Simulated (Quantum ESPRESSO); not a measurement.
# Calculated records

MgO (Periclase): third-order response. The structure is cubic, space group Fm-3m (No. 225). Conventional cell: a = 4.160 Å, b = 4.160 Å, c = 4.160 Å, α = 90.00°, β = 90.00°, γ = 90.00°. Nearest to Mg lie 6 O at 2.08 Å. O has 6 Mg at 2.08 Å nearest. Farther neighbours and most contacts between anions are not listed. The calculation used DFT LDA, scalar-relativistic, plane waves, PseudoDojo norm-conserving pseudopotentials in Quantum ESPRESSO 8.0 development, patched, with cutoff 84 Ry, 12×12×12 k-mesh, fixed occupations, response threshold 1.00e-18, field response on, Raman on, q point (0, 0, 0) in one of its runs. The space group after relaxation is Fm-3m. The volume per atom is 9.00 Å³ and the gap on the k-mesh is 5.06 eV. The highest optical zone-centre mode (no LO-TO term) is 409.2 cm⁻¹. The highest mode moved by the LO-TO term is 717.4 cm⁻¹, the mean high-frequency dielectric constant is 3.17 and the largest Born charge in size (third of the trace) is 1.97 e. The mean static dielectric constant is 9.75. The imaginary optical modes at the zone centre (no q mesh in this session) are none. No mode is Raman active in this structure; the strongest infrared line lies at 409 cm⁻¹. At the LDA level the optical modes of MgO (Periclase) at the zone centre (no LO-TO term) lie at 409 cm⁻¹. The database entry behind the starting cell differs from later determinations by our own check (about 0.1 % long). These are harmonic frequencies at zero temperature: anharmonic shifts and linewidths and thermal expansion are left out.

```
CELL_PARAMETERS angstrom
-2.08016 0.00000 2.08016
0.00000 2.08016 2.08016
-2.08016 2.08016 0.00000
ATOMIC_POSITIONS crystal
Mg 0.00000 0.00000 0.00000
O 0.50000 0.50000 0.50000
```

Measured cost of this study's runs, whether or not they are used above (LDA, MgO, 2 atoms), on shared hosts:

| program | run | k-mesh | cutoff | hardware | runs | wall time |
| --- | --- | --- | --- | --- | --- | --- |
| Quantum ESPRESSO's pw.x | SCF | 8×8×8 | 84 Ry | 4 MPI ranks of Intel Xeon at 2.70GHz | 1 | 3.5 s |
| Quantum ESPRESSO's pw.x | cell relaxation | 10×10×10 | 101 Ry | 4 MPI ranks of Intel Xeon at 2.70GHz | 1 | 21 s |
| Quantum ESPRESSO's pw.x | SCF | 12×12×12 | 84 Ry | 4 MPI ranks of Intel Xeon at 2.70GHz | 1 | 8.5 s |
| Quantum ESPRESSO's ph.x | phonons by linear response | 12×12×12 | 84 Ry | 4 MPI ranks of Intel Xeon at 2.70GHz | 1 | 4.6 min |
| Quantum ESPRESSO's dynmat.x | zone-centre modes, IR and Raman | 12×12×12 | 84 Ry | 1 thread of Intel Xeon at 2.70GHz | 4 | 0.66 to 0.69 s each |

Each time is that of one step. Some steps read the files of earlier runs, which need not all be listed here.

[Host names and launcher messages were left out of these logs when they were recorded.]

[Logs are printed without paths, hosts, clocks, repeated set-up lines and the standing remarks that a program may print on its own settings, such as how far it seeks lower states.]

[Hosts, paths, dates, database ids (printed as entryN), source tags and the programs' standing remarks are cut or masked in the printed files.]
